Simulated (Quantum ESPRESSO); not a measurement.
# SiC (Moissanite 3C): phonons by level of theory, part 2 of 2

Aim: how far do the phonons of SiC (Moissanite 3C) hang on the functional and the potentials?

Quantum ESPRESSO 7.5; DFT LDA, scalar-relativistic, plane waves, PseudoDojo norm-conserving pseudopotentials.

So far, mean static dielectric tensor (ions relaxed, fixed cell): step 6 (zone-centre analysis) 10.2; step 11 (PBE PseudoDojo norm-conserving, cell volume +3.8 %) 10.3; step 16 (Wu-Cohen GBRV ultrasoft, cell volume +2.8 %, cutoff 45 Ry) 10.4.

## Step 17: A frozen mode, Wu-Cohen GGA, GBRV ultrasoft

frozen.in

```
&control
   calculation = 'scf'
   prefix = 'x'
   outdir = './tmp'
   pseudo_dir = './pseudo'
   tprnfor = .true.
/
&system
   ibrav = 0
   nat = 2
   ntyp = 2
   ecutwfc = 45.0
   ecutrho = 270.0
   input_dft = 'wc'
   occupations = 'fixed'
   nbnd = 6
/
&electrons
   conv_thr = 1.0d-11
   mixing_beta = 0.7
   electron_maxstep = 100
/
ATOMIC_SPECIES
 Si     28.0850  Si.upf
 C      12.0110  C.upf
CELL_PARAMETERS angstrom
    -2.182606685    0.000000000    2.182606685
     0.000000000    2.182606685    2.182606685
    -2.182606685    2.182606685    0.000000000
ATOMIC_POSITIONS crystal
 Si     0.001362507  -0.001499107  -0.001439949
 C      0.246813741   0.253505337   0.253367179
K_POINTS automatic
 12 12 12 0 0 0
```

On the command line:

```sh
> OMP_NUM_THREADS=1 mpirun -n 4 pw.x -nk 4 -in frozen.in > frozen.out
```

Elapsed: 10 s, on 4 MPI ranks of AMD EPYC 7B13 (Zen 3), shared host.

Numbers from this step:

```
gap on the k-mesh              : 1.160 eV
frequency from the forces      : 784.2 cm⁻¹
frequency from linear response : 784.6 cm⁻¹
```

The forces give 784.2 cm⁻¹ against 784.6 cm⁻¹ from linear response after the sum rule.

## Step 18: Relaxing the cell and atoms, PBE+D3(BJ), GBRV ultrasoft

The potential files stay those of the level before.

This step: DFT PBE+D3(BJ), scalar-relativistic, plane waves, GBRV ultrasoft pseudopotentials (Quantum ESPRESSO 7.5).

relax.in

```
&control
   calculation = 'vc-relax'
   prefix = 'x'
   outdir = './tmp'
   pseudo_dir = './pseudo'
   tprnfor = .true.
   tstress = .true.
   forc_conv_thr = 2.0d-05
   etot_conv_thr = 1.0d-07
   nstep = 40
/
&system
   ibrav = 0
   nat = 2
   ntyp = 2
   ecutwfc = 54
   ecutrho = 324.0
   occupations = 'fixed'
   nbnd = 6
   vdw_corr = 'grimme-d3'
   dftd3_version = 4
   dftd3_threebody = .false.
/
&electrons
   conv_thr = 1.0d-11
   mixing_beta = 0.7
   electron_maxstep = 100
/
&ions
/
&cell
   press_conv_thr = 0.2
/
ATOMIC_SPECIES
 Si     28.0850  Si.upf
 C      12.0110  C.upf
CELL_PARAMETERS angstrom
    -2.162793328    0.000000000    2.162793328
     0.000000000    2.162793328    2.162793328
    -2.162793328    2.162793328    0.000000000
ATOMIC_POSITIONS crystal
 Si     0.000000000   0.000000000   0.000000000
 C      0.250000000   0.250000000   0.250000000
K_POINTS automatic
 10 10 10 0 0 0
```

On the command line:

```sh
> OMP_NUM_THREADS=1 mpirun -n 4 pw.x -nk 4 -in relax.in > relax.out
```

Wall time 9 s (4 MPI ranks).

The steps of the relaxation:

| step | energy less that of the first step (eV) | largest force (eV/Å) | pressure (GPa) | volume (Å³) |
| --- | --- | --- | --- | --- |
| 1 | 0.0000 | 0.0000 | 3.48 | 20.23 |
| 2 | -0.0033 | 0.0000 | -0.53 | 20.60 |
| 3 | -0.0033 | 0.0000 | -0.01 | 20.55 |
| 4 | -0.0033 | 0.0000 | 0.00 | 20.55 |
| 5 | -0.0033 | 0.0000 | 0.00 | 20.55 |

| conventional cell, symmetrised | before | after | change |
| --- | --- | --- | --- |
| a (Å) | 4.326 | 4.348 | +0.5 % |
| b (Å) | 4.326 | 4.348 | +0.5 % |
| c (Å) | 4.326 | 4.348 | +0.5 % |
| volume (Å³/atom) | 10.12 | 10.27 | +1.5 % |

The relaxed structure:

```xyz
2
Lattice="-2.1738 0.0000 2.1738 0.0000 2.1738 2.1738 -2.1738 2.1738 0.0000" Properties=species:S:1:pos:R:3 pbc="T T T"
Si    0.0000    0.0000    0.0000
C    -1.0869    1.0869    1.0869
```

Read from the output:

```
volume per atom   : 10.27 Å³
pressure          : 0.002 GPa
gap on the k-mesh : 1.363 eV
```

The volume changes by +1.5 % from the cell with which this run began.

## Step 19: Self-consistent run for the response, PBE+D3(BJ), GBRV ultrasoft

scf.in

```
&control
   calculation = 'scf'
   prefix = 'x'
   outdir = './tmp'
   pseudo_dir = './pseudo'
   tprnfor = .true.
   tstress = .true.
/
&system
   ibrav = 0
   nat = 2
   ntyp = 2
   ecutwfc = 45.0
   ecutrho = 270.0
   occupations = 'fixed'
   nbnd = 6
   vdw_corr = 'grimme-d3'
   dftd3_version = 4
   dftd3_threebody = .false.
/
&electrons
   conv_thr = 1.0d-12
   mixing_beta = 0.7
   electron_maxstep = 100
/
ATOMIC_SPECIES
 Si     28.0850  Si.upf
 C      12.0110  C.upf
CELL_PARAMETERS angstrom
    -2.173831300    0.000000000    2.173831300
     0.000000000    2.173831300    2.173831300
    -2.173831300    2.173831300    0.000000000
ATOMIC_POSITIONS crystal
 Si     0.000000000   0.000000000   0.000000000
 C      0.250000000   0.250000000   0.250000000
K_POINTS automatic
 12 12 12 0 0 0
```

On the command line:

```sh
> OMP_NUM_THREADS=1 mpirun -n 4 pw.x -nk 4 -in scf.in > scf.out
```

It took 3.1 s on 4 MPI ranks.

This step gave:

| Item | Value |
| --- | --- |
| pressure | -0.09300 GPa |

## Step 20: Hessian of the dispersion term, PBE+D3(BJ), GBRV ultrasoft

The dispersion term is no part of the electronic response, so its second derivatives are made apart and read by ph.x.

d3hess.in

```
&input
   prefix = 'x'
   outdir = './tmp'
   step = 0.001
/
```

On the command line:

```sh
> d3hess.x -in d3hess.in > d3hess.out
```

It took 3.3 s on 1 thread.

## Step 21: Linear response at Γ, PBE+D3(BJ), GBRV ultrasoft

It starts from a fresh copy of the ground state of step 19.

ph.in

```
phonons
&inputph
   prefix = 'x'
   outdir = './tmp'
   fildyn = 'g.dyn'
   tr2_ph = 1.0d-18
   epsil = .true.
/
0.000000000000 0.000000000000 0.000000000000
```

On the command line:

```sh
> OMP_NUM_THREADS=1 mpirun -n 4 ph.x -nk 4 -in ph.in > ph.out
```

The job ended after 19 s (4 MPI ranks).

This step gave:

```yaml
miss_of_the_charge_sum_rule: 0.002180 e
largest_acoustic_frequency_at_the_zone_centre_before_the_sum_rule: 2.11 cm⁻¹
highest_optical_zone_centre_mode_no_lo_to_term: 794.7 cm⁻¹
lowest_optical_zone_centre_mode: 794.7 cm⁻¹
mean_high_frequency_dielectric_constant: 6.932
largest_born_charge_in_size_third_of_the_trace: 2.726 e
```

Born charge (rows field, columns displacement), before the sum rule (e), principal values of the symmetric part by kind of site:

| atom | atoms with these values | low | middle | high | mean |
| --- | --- | --- | --- | --- | --- |
| Si1 | 1 | 2.72 | 2.72 | 2.72 | 2.72 |
| C2 | 1 | -2.73 | -2.73 | -2.73 | -2.73 |

In full for Si1:

```
2.72 0.00 0.00
0.00 2.72 0.00
0.00 0.00 2.72
```

The acoustic modes at Γ come out as far as 2.1 cm⁻¹ from zero, where they should vanish, a small numerical error; the Born charges miss their sum rule by 0.0022 e, which is good.

## Step 22: Modes with the sum rule, PBE+D3(BJ), GBRV ultrasoft

dynmat.in

```
&input
   fildyn = 'g.dyn'
   asr = 'simple'
   fileig = 'dynmat.eig'
   lperm = .true.
/
```

On the command line:

```sh
> dynmat.x -in dynmat.in > dynmat.out
```

The job ended after 0.59 s (1 thread).

This step gave:

* mean static dielectric constant: 10.28

Unit eigenvectors of the mass-weighted matrix after the sum rule; no LO-TO term. The modes at Γ (shares of kinetic energy by element, %):

| mode | frequency (cm⁻¹) | symmetry | Si % | C % |
| --- | --- | --- | --- | --- |
| 1 | 0.0 | acoustic | 70 | 30 |
| 2 | 0.0 | acoustic | 70 | 30 |
| 3 | 0.0 | acoustic | 70 | 30 |
| 4 | 794.7 | T2 | 30 | 70 |
| 5 | 794.7 | T2 | 30 | 70 |
| 6 | 794.7 | T2 | 30 | 70 |

With PBE+D3(BJ) and GBRV ultrasoft the highest optical mode lies at 795 cm⁻¹, -0.4 % from the first level, in a cell 1.5 % larger.

## Step 23: A frozen mode, PBE+D3(BJ), GBRV ultrasoft

frozen.in

```
&control
   calculation = 'scf'
   prefix = 'x'
   outdir = './tmp'
   pseudo_dir = './pseudo'
   tprnfor = .true.
/
&system
   ibrav = 0
   nat = 2
   ntyp = 2
   ecutwfc = 45.0
   ecutrho = 270.0
   occupations = 'fixed'
   nbnd = 6
   vdw_corr = 'grimme-d3'
   dftd3_version = 4
   dftd3_threebody = .false.
/
&electrons
   conv_thr = 1.0d-11
   mixing_beta = 0.7
   electron_maxstep = 100
/
ATOMIC_SPECIES
 Si     28.0850  Si.upf
 C      12.0110  C.upf
CELL_PARAMETERS angstrom
    -2.173831300    0.000000000    2.173831300
     0.000000000    2.173831300    2.173831300
    -2.173831300    2.173831300    0.000000000
ATOMIC_POSITIONS crystal
 Si     0.001475502  -0.001475502  -0.001475502
 C      0.246549870   0.253450130   0.253450130
K_POINTS automatic
 12 12 12 0 0 0
```

On the command line:

```sh
> OMP_NUM_THREADS=1 mpirun -n 4 pw.x -nk 4 -in frozen.in > frozen.out
```

The job ended after 5 s (4 MPI ranks).

This step gave:

```yaml
gap_on_the_k_mesh: 1.261 eV
frequency_from_the_forces: 794.5 cm⁻¹
frequency_from_linear_response: 794.7 cm⁻¹
```

The forces give 794.5 cm⁻¹ against 794.7 cm⁻¹ from linear response after the sum rule.

## Step 24: The ladder

Simple sum rule. Levels:

| functional | potentials | ecutwfc (Ry) | k mesh | volume (Å³/atom) | pressure (GPa) | gap (eV) | optical mode 1 (cm⁻¹) | optical mode 2 (cm⁻¹) | optical mode 3 (cm⁻¹) | mean ε∞ | CPU time (s) |
| --- | --- | --- | --- | --- | --- | --- | --- | --- | --- | --- | --- |
| LDA | PseudoDojo norm-conserving | 82 | 12x12x12 | 10.12 | -0.07 | 1.311 | 798.1 | 798.1 | 798.1 | 6.879 | 161.8 |
| PBE | PseudoDojo norm-conserving | 82 | 12x12x12 | 10.5 | -0.07 | 1.376 | 777 | 777 | 777 | 6.965 | 180.4 |
| Wu-Cohen GGA | GBRV ultrasoft | 45 | 12x12x12 | 10.4 | -0.09 | 1.261 | 784.6 | 784.6 | 784.6 | 7.071 | 77.2 |
| PBE+D3(BJ) | GBRV ultrasoft | 45 | 12x12x12 | 10.27 | -0.09 | 1.363 | 794.7 | 794.7 | 794.7 | 6.932 | 85.9 |

## Step 25: What came out

| Property | Result |
| --- | --- |
| space group after relaxation | F-43m |
| volume per atom | 10.1 Å³ |
| gap on the k-mesh | 1.31 eV |
| highest optical zone-centre mode (no LO-TO term) | 798.1 cm⁻¹ |
| highest mode moved by the LO-TO term | 973.9 cm⁻¹ |
| mean high-frequency dielectric constant | 6.88 |
| largest Born charge in size (third of the trace) | 2.72 e |
| mean static dielectric constant | 10.2 |
| imaginary optical modes at the zone centre, first level (no q mesh in this session) | none |
| highest listed optical mode, LDA with PseudoDojo NC | 798.1 cm⁻¹ |
| highest listed optical mode, PBE with PseudoDojo NC | 777.0 cm⁻¹ |
| highest listed optical mode, Wu-Cohen GGA with GBRV ultrasoft | 784.6 cm⁻¹ |
| highest listed optical mode, PBE+D3(BJ) with GBRV ultrasoft | 794.7 cm⁻¹ |

What this shows: Counted from their means, the levels span 3.7 % in volume and 2.7 % in the highest listed mode. Levels with a larger cell give a softer mode. At the LDA level the optical modes of SiC (Moissanite 3C) at the zone centre (no LO-TO term) lie at 798 cm⁻¹. Along the directions run, the highest mode that the macroscopic field moves lies at 974 cm⁻¹. Lattice motion raises the mean dielectric constant from 6.879 to 10.24. The Lyddane-Sachs-Teller relation holds: (ωLO/ωTO)² is 1.49 and ε₀/ε∞ is 1.49. These are harmonic frequencies at zero temperature: anharmonic shifts and linewidths and thermal expansion are left out.

Calculation against experiment:

| quantity | measured | LDA PseudoDojo norm-conserving, Quantum ESPRESSO | PBE PseudoDojo norm-conserving, Quantum ESPRESSO | Wu-Cohen GBRV ultrasoft, Quantum ESPRESSO | PBE D3(BJ) GBRV ultrasoft, Quantum ESPRESSO |
| --- | --- | --- | --- | --- | --- |
| lattice constant a (Å) | 4.357 | 4.326 (-0.7 %) | 4.380 (+0.5 %) | 4.365 (+0.2 %) | 4.348 (-0.2 %) |
| ε∞ (mean of the tensor) | 6.49 | 6.88 (+6.0 %) | 6.96 (+7.3 %) | 7.07 (+8.9 %) | 6.93 (+6.8 %) |
| Raman mode, TO at Gamma (degenerate … (cm⁻¹) | 796 | 798 (+0.3 %) | 777 (-2.4 %) | 785 (-1.4 %) | 795 (-0.2 %) |
| infrared mode, TO at Gamma (cm⁻¹) | 797.5 | 798 (+0.1 %) | 777 (-2.6 %) | 785 (-1.6 %) | 795 (-0.4 %) |

Measured values from arxiv:1210.3244 (2012), arxiv:astro-ph/9903031 (1999), arxiv:cond-mat/0701342 (2007) and arxiv:0803.1210 (2008).

Verdict: The lattice constant a is off by -0.7 % at LDA PseudoDojo norm-conserving, Quantum ESPRESSO: fair agreement. Of the levels listed, nearest comes Wu-Cohen GBRV ultrasoft, Quantum ESPRESSO (+0.2 %). The ε∞ is off by +6.0 % at LDA PseudoDojo norm-conserving, Quantum ESPRESSO: good agreement. The Raman mode is off by +0.3 % at LDA PseudoDojo norm-conserving, Quantum ESPRESSO: good agreement. Of the levels listed, nearest comes PBE D3(BJ) GBRV ultrasoft, Quantum ESPRESSO (-0.2 %). The infrared mode is off by +0.1 % at LDA PseudoDojo norm-conserving, Quantum ESPRESSO: good agreement. The grades are ours: good and fair within 0.7 and 1.5 % for the lattice constant a, 7 and 18 % for the ε∞, 3 and 7 % for the Raman mode and 3 and 7 % for the infrared mode. Zero-point motion and thermal expansion (measured at up to 300 K) are not in the computed lattice constants, Raman mode and infrared mode.

[Host names and launcher messages were left out of these logs when they were recorded.]

[Logs are printed without paths, hosts, clocks, repeated set-up lines and the standing remarks that a program may print on its own settings, such as how far it seeks lower states.]

[Hosts, paths, dates, database ids (printed as entryN), source tags and the programs' standing remarks are cut or masked in the printed files.]
